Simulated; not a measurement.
# Calculated records

## Bare YIn3 nanowire along [111] (31 atoms): cheaper and dearer calculations compared

The cell holds 31 atoms: 24 In and 7 Y. Its edges and angles: a = 21.758 Å, b = 21.390 Å, c = 7.967 Å, α = 90.0°, β = 90.0°, γ = 90.0°. It derives from YIn3 (Cu3Au-type). round section of size parameter 5.53 A cut from Cu3Au-type YIn3 (cell 4.6, 4.6, 4.6, 90, 90, 90) along [111], 1 periods, 12 A of vacuum; not relaxed, displaced by a Gaussian of 0.02 A. Vacuum lies along a and b. The structure's axis is c.

| Quantity | Value |
| --- | --- |
| method | Kohn-Sham DFT, PBE, PAW (set soft_2), plane waves (and 1 further level or step) |
| program | unnamed code |
| settings of one run | cutoff 420 eV, 1×1×3 k-mesh, cold occupations, smearing width 0.15 eV |
| cost | 5 runs, 20 min in all on 4 threads of Arm Neoverse N1, shared host (the runs of this entry) |
| notes | The program’s warnings: slots ram shed and xc potential rough in thin density. 6 levels are partly filled, by over 2 % (on the run’s k-points), as in a metal. The geometry was built by rule, was displaced at random and isn’t relaxed at this level: its force components are 0.24 eV/Å r.m.s. The electron count is odd and the run has no spin polarisation. |
| free energy per atom | -5202.8129 eV/atom |
| r.m.s. force component | 0.2367 eV/Å |
| wall time of the 5 DFT runs | 20 min |

Tightening the reference moves its forces by 8.0e-4 % with the preset high at the same cutoff, within the tolerance. No finished run tests a higher cutoff or a denser k-mesh on its own, so convergence there is open, and in a cell without a clear gap sampling can be the largest error. Of the other numerical variants, cutoff 300 eV (1.4 %) and Γ point alone (44 %) lie over 1 %. The change to functional LDA moves the forces by 197 meV/Å r.m.s. (83 %).

[Hosts, paths, dates, database ids (printed as entryN), source tags and the programs' standing remarks are cut or masked in the printed files.]
